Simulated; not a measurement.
# C_Si (−2) in a 54-atom cell of SiC (F-43m), part 2 of 2

Wanted: the geometry of C_Si at charge −2 in SiC (F-43m), and the states that it brings. We take a cell of 54 host atoms with 1 Si taken out and 1 C put in.

Plane-wave PAW DFT, r2SCAN; relaxation and single points of a defect supercell at fixed charge in a uniform background.

So far: Starting point; Geometry, r2SCAN.

## Step 2: Geometry, r2SCAN (continued)

Level of this step: plane-wave PAW DFT, r2SCAN; relaxation of all atoms of a defect supercell at fixed charge in a uniform background.

Relaxation path:

```
step  energy less that of the first step (eV)  largest force component (eV/Å)
   1                                   0.0000                          2.0736
   2                                  -1.7604                          1.2384
   3                                  -2.4750                          0.0896
   4                                  -2.4789                          0.0368
   5                                  -2.4794                          0.0328
   6                                  -2.4792                          0.0431
   7                                  -2.4798                          0.0022
   8                                  -2.4798                          0.0022
```

Relaxation step 6 was tried and not accepted.

The atoms that moved most (Å, from the sites as typed, ahead of the random displacement, the mean shift of all atoms taken out):

```
atom      dx      dy      dz  length
 C34   0.107   0.110  -0.111   0.189
 C18  -0.111   0.107   0.110   0.189
 C30   0.110  -0.111   0.107   0.189
 C36  -0.108  -0.108  -0.108   0.187
Si17  -0.016   0.030   0.024   0.042
Si33   0.030   0.024  -0.016   0.042
Si29   0.024  -0.016   0.030   0.041
Si51   0.029   0.016  -0.023   0.040
```

The largest force component ends at 0.0022 eV/Å, within the tolerance of 0.02 eV/Å. The energy fell by 2.48 eV, counted from the randomly displaced start.

Neighbours of C35 at the end:

```
atom  distance (Å)
 C34         1.695
 C30         1.695
 C18         1.695
 C36         1.707
Si33         3.037
Si29         3.037
Si17         3.037
Si47         3.043
Si21         3.043
Si13         3.043
Si51         3.044
Si25         3.044
 Si5         3.044
Si53         3.051
Si23         3.051
Si31         3.052
```

Among the atoms that came to bonding distance: C18–C35 1.70 Å (from 1.89); C30–C35 1.70 Å (from 1.89); C34–C35 1.69 Å (from 1.89).

## Step 3: Levels and charges at this geometry

This run also reports how far each state near the gap is spread, and the spin density at the nuclei.

Contents of qm2_M2.point/input.yaml:

```yaml
crystal:
  checkpoint: "../qm2_M2.relax.run"
  host: checkpoint
total_charge: -2
basis:
  ecutwfc: 500
  xc_grid: 2
hamiltonian:
  xc: r2scan
kpoints:
  mp_grid: { grid: [2, 2, 2], shift: [0.5, 0.5, 0.5] }
magnetization:
  spin_polarized: true
  initial_magnetization: 2
  spin_locking: { lock_magnetization: hard }
scf:
  occupations: { method: fixed }
  max_iter: 60
output:
  forces: true
  eigenvalues: true
  charged_corrections:
    epsilon: 7.01
    static_epsilon: 10.34
    defect_position: [0.333333, 0.666667, 0.666667]
  eigenstates: { localisation: true }
  populations: true
  efg: {}
  band_densities: [{ bands: [v1, v1] }, { bands: [c1, c1] }]
  write_density: true
  write_potential: true
  volumetric_format: npy
  elf: true
checkpoint:
  read: "../qm2_M2.relax.run"
  write: "../qm2_M2.point.run"
  compress: false
  write_wavefunctions: false
  write_every: 100000
```

On the command line:

```bash
$ dft run input.yaml --threads 4 --pin off --max-ram 7536MiB --backend cpu --events-out ev --progress --plain --runs-dir out
```

Numbers of over 12 decimals in the logs are rounded to 6 here.

Output:

```text
[...]
Warning: at least one further symmetry operation maps every atom of the structure, as the run holds it, onto an atom to within 3.67e-5 (fractional), and is not used: no operation is sought that the atoms, as the run holds them, miss by more than 2.00e-5, [...]
[...]
crystal.checkpoint: the structure is that of <dir>, a `relax` run, at its step 8: its result, under r2scan at a charge of -2 e; 54 atoms read, 0 with a starting moment; crystal.structure_sha256 for this input is
[...]
Crystal: 54 atoms, lattice volume = 558.130 Å³
Basis set: ecut = 500 eV, 14163 PW (Γ), exchange–correlation on 144×144×144 points (8 copies of the dense FFT grid, shifted against one another)
Bands: 164, of which v1, the nominal top of the filled ones, is band 109 counted from 1 (108 counted from 0)
Symmetry: 1 space group operations
[...]
k-points: 4 of 8 (time reversal used)
[...]
Stability of the state it starts from, as read at its close in the collinear treatment: not read, because the mixer in use, unlike msr1, does not test its closes by its own steps (another_mixer); its run was given moments
Starting moments: Σ|m| = 2 μB on 54 of 54 sites; this step starts from the density that it was given
[...]
SCF iter   1: F=—  HF=-23650.596507 eV  |F-HF|=—  |Δ(HF+E_count)|=         —  Δρ=2.99e-7 (↑2.99e-7 ↓2.83e-7)  dr2=1.56e-9  dr2_τ=4.64e-12  dr2_m=6.27e-12  M=2.000 μB ∫|m|=2.033 μB  β_m=1.20  ethr=2.36e-12  ⟨swp⟩=3.0  Hψ=3070  notcnv=0
[...]
SCF iter   2: F=-23650.596507 eV  HF=-23650.596507 eV  |F-HF|=2.73e-10  |Δ(HF+E_count)|=  2.36e-10  Δρ=2.29e-7 (↑2.29e-7 ↓2.22e-7)  dr2=9.68e-10  dr2_τ=2.77e-12  dr2_m=8.55e-13  M=2.000 μB ∫|m|=2.033 μB  ethr=1.00e-12  ⟨swp⟩=6.0  Hψ=5055  notcnv=0
SCF 1 converged in 2 iterations: F = -23650.596507 eV  dr2 = 9.68e-10
[...]
this state was not tested for a lower state beside it, because the mixer in use, unlike msr1, does not test its closes by its own steps (another_mixer; see scf.mixing.algorithm and scf.lower_state_search)
SCF converged after 2 iterations
Magnetization: 2.0000 μB (110.0000 up, 108.0000 down)
Absolute magnetization: 2.0363 μB (∫|ρ↑−ρ↓|, with the PAW one-centre terms)
[...]
Per-site moments (μB) at R_I (Å): [(0.00802827, 0.777531), (0.00570179, 0.777716), (0.00849569, 0.777716), [... 51 left out ...]
Free energy (F): -23650.596507 eV
[...]
Internal energy: -23650.596507 eV  (E = F + TS)
E sigma→0 (E₀):  -23650.596507 eV
Fermi energy:    11.961735 (↑ 12.431699, ↓ 9.157050) eV
[...]
--- Forces (eV/Å), atoms counted from 1 ---
  atom   1  Si    -0.00003344    -0.00021793    -0.00031942
  atom   2  C     -0.00016340    -0.00006297     0.00016205
  [... 15 atoms left out ...]
  atom  18  C     -0.00005912    -0.00011944    -0.00060711
  [... 6 atoms left out ...]
  atom  25  Si     0.00054993    -0.00026236     0.00021121
  [... 3 atoms left out ...]
  atom  29  Si     0.00012715    -0.00051132    -0.00023292
  atom  30  C     -0.00011524    -0.00011438     0.00115041
  [... 2 atoms left out ...]
  atom  33  Si     0.00008802     0.00000578    -0.00034243
  atom  34  C     -0.00083721     0.00046637     0.00048580
  atom  35  C      0.00217494    -0.00067219    -0.00136556
  atom  36  C     -0.00121433     0.00011057     0.00008772
  [... 10 atoms left out ...]
  atom  47  Si    -0.00023160     0.00061995     0.00026715
  [... 3 atoms left out ...]
  atom  51  Si    -0.00001918    -0.00031896     0.00026360
  [... 3 atoms left out ...]
  max |Σ_I F_I| component: 1.55e-3 eV/Å
--- PAW observables at the nuclei: V_zz in 10²¹ V/m², potentials from the cell's mean, atoms counted from 1 ---
  [... 34 lines on atoms farther from the defect left out ...]
  atom  18  C  V_zz =    +2.254541   η = 0.0245   by run symmetry: allowed
            electrostatic potential = -417.461008 V   contact ρ = 864.870217 e/Å³   contact ρ_s (e/Å³): all electrons +0.330501, valence +0.310709
  [... 12 lines on atoms farther from the defect left out ...]
  atom  25  Si V_zz =    +0.728395   η = 0.7051   by run symmetry: allowed
[...]
atom  29  Si V_zz =    +0.680440   η = 0.8635   by run symmetry: allowed
[...]
atom  30  C  V_zz =    +2.254684   η = 0.0245   by run symmetry: allowed
[...]
atom  33  Si V_zz =    +0.680904   η = 0.8656   by run symmetry: allowed
[...]
atom  34  C  V_zz =    +2.254028   η = 0.0245   by run symmetry: allowed
[...]
atom  35  C  V_zz =    +0.101324   η = 0.0114   by run symmetry: allowed
[...]
atom  36  C  V_zz =    +2.351068   η = 0.0000   by run symmetry: allowed
[...]
atom  47  Si V_zz =    +0.738402   η = 0.6919   by run symmetry: allowed
[...]
atom  51  Si V_zz =    +0.729260   η = 0.7070   by run symmetry: allowed
[...]
--- Charged-cell corrections in eV (Makov–Payne, q = -2.000 e, ε = 7.010 of the electrons, 10.340 with the ions) ---
[...]
E_corr1          = +1.441202  (monopole, q²α_M/2εL)
  F Makov-Payne    = n/a  (the rows are of the electrons' constant alone; dft place-levels tells what screens the charge)
[...]
--- Band table (eV; the first three rows and the last of 8) ---
[...]
[... further k-points left out ...]
--- Löwdin populations: 54 sites ---
  site symbol       q [e]    m [muB]
     0     Si      2.9343     0.0426
     1      C      5.0426     0.0149
  [... 15 atoms left out ...]
    17      C      4.7512     0.0178
  [... 6 atoms left out ...]
    24     Si      2.9670     0.0497
  [... 3 atoms left out ...]
    28     Si      2.9685     0.0525
    29      C      4.7512     0.0178
  [... 2 atoms left out ...]
    32     Si      2.9685     0.0525
    33      C      4.7512     0.0177
    34      C      3.9264     0.0673
    35      C      4.7545     0.0183
  [... 10 atoms left out ...]
    46     Si      2.9688     0.0499
  [... 3 atoms left out ...]
    50     Si      2.9670     0.0497
  [... 3 atoms left out ...]
  spilling = 0.011295 (of n_electrons = 218.000000)
--- Band densities, each state counted as filled ---
  window                                       electrons  max residual (eV)  cut levels
  bands: [v1, v1]                    1.000000 + 1.000000             3.4e-6           0
  bands: [c1, c1]                    1.000000 + 1.000000             4.0e-6           0
```

It took 57 s on 4 threads of Arm Neoverse V1, shared host; peak memory 2.8 GiB; 3.7 min of CPU time.

States next to the filling edge at the first k-point, on the run's own zero (eigenstates.tsv). The participation number counts the atoms that a state is spread over, of 54; bands count from 0.

```
spin  band  energy (eV)  occupation  participation  largest share on  share
down   102        8.406        1.00           37.1               C18   0.04
down   103        8.513        1.00           39.9               C18   0.04
down   104        8.615        1.00           40.6               C36   0.05
down   105        8.616        1.00           40.6               C36   0.05
down   106        9.157        1.00           40.3               C36   0.04
down   107        9.157        1.00           40.3               C36   0.04
down   108       12.064        0.00           49.0               C35   0.03
down   109       12.127        0.00           49.8              Si13   0.03
down   110       12.133        0.00           49.9               Si5   0.03
down   111       12.374        0.00           36.5               C35   0.08
down   112       12.882        0.00           50.7              Si13   0.03
  up   104        8.590        1.00           40.6               C36   0.05
  up   105        8.591        1.00           40.6               C36   0.05
  up   106        9.132        1.00           40.4               C36   0.04
  up   107        9.132        1.00           40.4               C36   0.04
  up   108       11.847        1.00           49.7               Si9   0.03
  up   109       11.911        1.00           49.8              Si13   0.03
  up   110       11.978        0.00           49.9               Si5   0.03
  up   111       12.193        0.00           35.8               C35   0.08
  up   112       12.701        0.00           50.3              Si13   0.03
  up   113       12.756        0.00           51.2               Si5   0.03
  up   114       12.936        0.00           37.5              Si17   0.05
```

Under r2SCAN at the first k-point of a 2×2×2 shifted mesh, the highest filled state is spin up, spread over 50 of 54 atoms, and the lowest empty one, 0.07 eV above it, is spin up, spread over 50 of 54 atoms.

Valence electrons by atom (Löwdin), nearest atoms first, with the excess over far atoms of the same element, which can also hold differences between inequivalent host sites (the log counts sites from 0):

```
atom  distance from the centre (Å)  electrons  excess
 C35                          0.01      3.926  -1.109
 C30                          1.69      4.751  -0.284
 C34                          1.70      4.751  -0.284
 C18                          1.70      4.751  -0.284
 C36                          1.70      4.754  -0.281
Si29                          3.04      2.969   0.031
Si47                          3.04      2.969   0.031
Si25                          3.04      2.967   0.029
```

The largest moments in the atoms' spheres: C35 0.04, C10 0.01, Si29 0.01, Si33 0.01, Si17 0.01, Si23 0.01 μB.

Contact couplings A = (2/3) μ0 ge μB gN μN ρs / (2S h), for each element's most abundant magnetic isotope:

```
atom  isotope  distance from the centre (Å)  contact spin density (e/Å³)  A (MHz)
 C35      13C                          0.01                        0.869     72.4
 C36      13C                          1.70                        0.464     38.6
 C10      13C                          5.66                        0.442     36.8
 C18      13C                          1.70                        0.331     27.5
 C30      13C                          1.69                        0.330     27.5
 C34      13C                          1.70                        0.330     27.5
 C38      13C                          5.66                        0.260     21.6
 C22      13C                          3.62                        0.246     20.5
 C48      13C                          3.61                        0.246     20.5
 C14      13C                          3.62                        0.246     20.5
```

Spin density in the ac plane at fractional y = 0.667, through the centre, with atoms of Si and C within 0.45 Å of it.

Values in units of 1e-2 e/Å³, 13 rows by 16 columns, each cell a mean:
```
0.2 0.6 0.7 0.7 0.8 0.4 0.6 1.1 0.8 0.7 0.4 0.2 0.6 0.8 1.0 1.1
0.4 0.2 0.5 0.5 0.5 0.5 0.2 0.6 0.9 0.8 0.5 0.1 0.3 0.7 1.1 1.0
0.4 0.2 0.1 0.2 0.5 0.3 0.3 0.3 0.3 0.7 0.4 0.1 0.2 0.3 0.8 1.1
0.2 0.2 0.2 0.1 2.0 2.9 0.7 0.3 0.3 0.2 0.3 0.1 0.6 0.5 0.2 0.5
0.2 0.8 0.9 0.4 1.1 2.9 2.8 0.5 0.5 0.7 0.4 0.3 0.9 0.8 0.7 0.5
0.2 0.4 1.1 0.9 0.6 0.5 0.7 0.4 0.4 0.8 0.7 0.2 0.5 0.8 0.8 0.7
0.4 0.1 0.3 0.9 1.1 0.6 0.1 0.2 0.4 0.8 0.8 0.3 0.1 0.5 0.8 0.8
0.4 0.2 0.1 0.2 0.7 0.6 0.3 0.3 0.2 0.4 0.6 0.2 0.1 0.2 0.4 0.6
0.1 0.2 0.3 0.4 0.3 0.1 0.3 0.4 0.3 0.3 0.2 0.2 0.6 0.6 0.5 0.3
0.2 0.3 0.5 0.6 0.7 0.4 0.3 0.6 0.6 0.6 0.4 0.2 0.7 0.8 0.8 0.7
0.3 0.2 0.4 0.6 0.8 0.7 0.4 0.3 0.4 0.5 0.4 0.2 0.4 0.7 0.8 0.6
0.3 0.3 0.2 0.3 0.8 0.8 0.5 0.2 0.2 0.4 0.4 0.3 0.3 0.4 0.5 0.6
0.2 0.3 0.3 0.3 0.2 0.2 0.3 0.3 0.2 0.2 0.2 0.2 0.2 0.2 0.3 0.2
```
Columns run along a (9.2 Å), rows up along c (9.2 Å). Atoms in or near the plane, at fractional coordinates: Si at (0.00, 0.00), Si at (0.00, 0.33), Si at (0.00, 0.67), Si at (0.33, 0.00), Si at (0.33, 0.34), C at (0.33, 0.67), Si at (0.67, 0.00), Si at (0.66, 0.34), Si at (0.66, 0.67).

ELF of down spins in the ac plane at fractional y = 0.667, through the centre, with atoms of Si and C within 0.45 Å of it. It is the smooth field of the valence electrons, not physical close to the nuclei.

Ten even steps from '0' (0.05) to '9' (0.89), each cell a mean:
```
21244442121454441111444541
56531013565421113565421123
89983002799841003799841003
69996201589974113689874113
78887522478887524788787534
79977876687789853798789853
38987897589789971379889961
34887686138767972336877851
21354345435533551212444431
55532003688620023455420123
89963001489741003799741014
78986312577765213689874114
78778743788788733788787524
89878973599889962698789843
48988983269989971279889951
34787873234776762336877851
21344442121333331212444431
55531012466531013565420123
89963002689862004799740014
78986202589975213689874114
78778733688788633788787524
89878973589789952698789843
48988983169989971279889951
33787873236877862336877852
```
Columns run along a (9.2 Å), rows up along c (9.2 Å). Atoms in or near the plane, at fractional coordinates: Si at (0.00, 0.00), Si at (0.00, 0.33), Si at (0.00, 0.67), Si at (0.33, 0.00), Si at (0.33, 0.34), C at (0.33, 0.67), Si at (0.67, 0.00), Si at (0.66, 0.34), Si at (0.66, 0.67).

ELF in the ac plane at fractional y = 0.667, through the centre, with atoms of Si and C within 0.45 Å of it. It is the smooth field of the valence electrons, not physical close to the nuclei.

Values, 13 rows by 16 columns, each cell a mean:
```
0.34 0.38 0.38 0.32 0.31 0.35 0.34 0.42 0.32 0.32 0.29 0.34 0.39 0.33 0.36 0.29
0.73 0.86 0.57 0.12 0.21 0.72 0.85 0.60 0.20 0.15 0.52 0.82 0.76 0.38 0.13 0.29
0.70 0.80 0.70 0.49 0.33 0.57 0.73 0.76 0.65 0.37 0.55 0.76 0.73 0.73 0.54 0.36
0.52 0.85 0.72 0.76 0.68 0.57 0.77 0.71 0.86 0.62 0.29 0.70 0.79 0.78 0.81 0.29
0.26 0.42 0.56 0.40 0.54 0.32 0.59 0.47 0.48 0.50 0.25 0.25 0.49 0.48 0.50 0.26
0.72 0.70 0.40 0.10 0.19 0.63 0.79 0.44 0.10 0.16 0.51 0.75 0.63 0.26 0.11 0.36
0.73 0.77 0.70 0.45 0.31 0.65 0.71 0.68 0.58 0.31 0.52 0.77 0.76 0.65 0.34 0.38
0.69 0.79 0.75 0.82 0.40 0.56 0.86 0.79 0.87 0.63 0.36 0.78 0.75 0.79 0.76 0.30
0.29 0.57 0.64 0.67 0.38 0.27 0.42 0.60 0.58 0.51 0.25 0.33 0.64 0.64 0.67 0.25
0.54 0.51 0.31 0.17 0.27 0.50 0.58 0.42 0.16 0.22 0.46 0.58 0.48 0.24 0.19 0.33
0.75 0.82 0.64 0.27 0.23 0.64 0.82 0.73 0.40 0.18 0.52 0.79 0.79 0.52 0.18 0.35
0.75 0.75 0.74 0.75 0.39 0.63 0.79 0.73 0.79 0.51 0.48 0.80 0.73 0.78 0.66 0.37
0.41 0.74 0.73 0.80 0.41 0.32 0.67 0.75 0.77 0.63 0.25 0.53 0.77 0.73 0.78 0.28
```
Columns run along a (9.2 Å), rows up along c (9.2 Å). Atoms in or near the plane, at fractional coordinates: Si at (0.00, 0.00), Si at (0.00, 0.33), Si at (0.00, 0.67), Si at (0.33, 0.00), Si at (0.33, 0.34), C at (0.33, 0.67), Si at (0.67, 0.00), Si at (0.66, 0.34), Si at (0.66, 0.67).

From the caveats of place-levels on the r2SCAN run of this state at a 2×2×2 shifted mesh, each cut to its opening words:

- charge −2 (2 μB): it parts from the run at its places by a charge that spreads by about 3.1 Å along one vector (1.3 Å or more is wide), by its potential at epsilon 7.01, taken [...]
- charge −2 (2 μB): its alignment with the host at atomic sites is doubtful: the mean over the far sites moves by -0.2248 eV from their farther parts to their nearer, more than [...]
- charge −2 (2 μB): its moments are held at its close (magnetization.spin_locking), by a field of 0.470 eV a Bohr magneton, and its energy and levels are of the state that this [...]
- charge −2 (2 μB): filled levels lie above empty ones at the fixed electron count
- charge −2 (2 μB): flagged: stability check not made

## Step 4: Summary of results

```
charge                                                                 : −2
total moment                                                           : 2.00 μB, locked in the input
energy over the lowest state of this charge, uncorrected               : 0.78 eV
energy gained in the first finished relaxation of this state as set up : 2.48 eV, from the randomly displaced start
largest displacement from the ideal sites                              : 0.19 Å
neighbours of C35                                                      : C 1.69, C 1.70, C 1.70, C 1.71, Si 3.04, Si 3.04, Si 3.04, Si 3.04, Si 3.04, Si 3.04, Si 3.04, Si 3.04, Si 3.04, Si 3.05 Å
move of C35 off its site                                               : 0.01 Å
highest filled state at the first k-point                              : spin up, spread over 50 of 54 atoms
lowest empty state at the first k-point                                : 0.07 eV above it, spin up, spread over 50 of 54 atoms
```

At charge −2 the cell relaxes by 2.48 eV from its start (a figure that depends in part on that start) in its first finished relaxation; after the last one (r2SCAN) atoms stand up to 0.19 Å from the ideal sites; at the first k-point the highest filled state is spread over 50 of 54 atoms and the lowest empty one lies 0.07 eV above it. place-levels (r2SCAN) holds charge −2 at 0 μB (lowest) and 2 μB (0.78 eV over the lowest), and puts (−1/−2) at 1.74 eV (with band filling) (no change of the lowest state) above the valence top, with a gap of 1.71 eV. Another run of this charge, with another spin or start, lies 0.78 eV lower under r2SCAN at a 2×2×2 shifted mesh, so this is not the ground state. The energy fell by 2.480 eV from the randomly displaced start; against the sites as typed, C34 ends farthest off, by 0.19 Å, once the mean shift is taken out. Under r2SCAN the spin or a carrier reads as spread out; as far as it is, those hyperfine couplings shrink as the cell grows and aren't those of a centre alone. Keep in mind: r2SCAN makes the gap too small and tends to spread out bound carriers.

[Logs are printed without paths, hosts, clocks, repeated set-up lines and the standing remarks that a program may print on its own settings, such as how far it seeks lower states.]

[Hosts, paths, dates, database ids (printed as entryN), source tags and the programs' standing remarks are cut or masked in the printed files.]

[A defect's name tells the site on which it was built; relaxed atoms can leave that site.]

[For some hosts the program warned that the k-mesh of the response run may be too coarse for force constants and the static dielectric constant; such warnings are not shown here.]
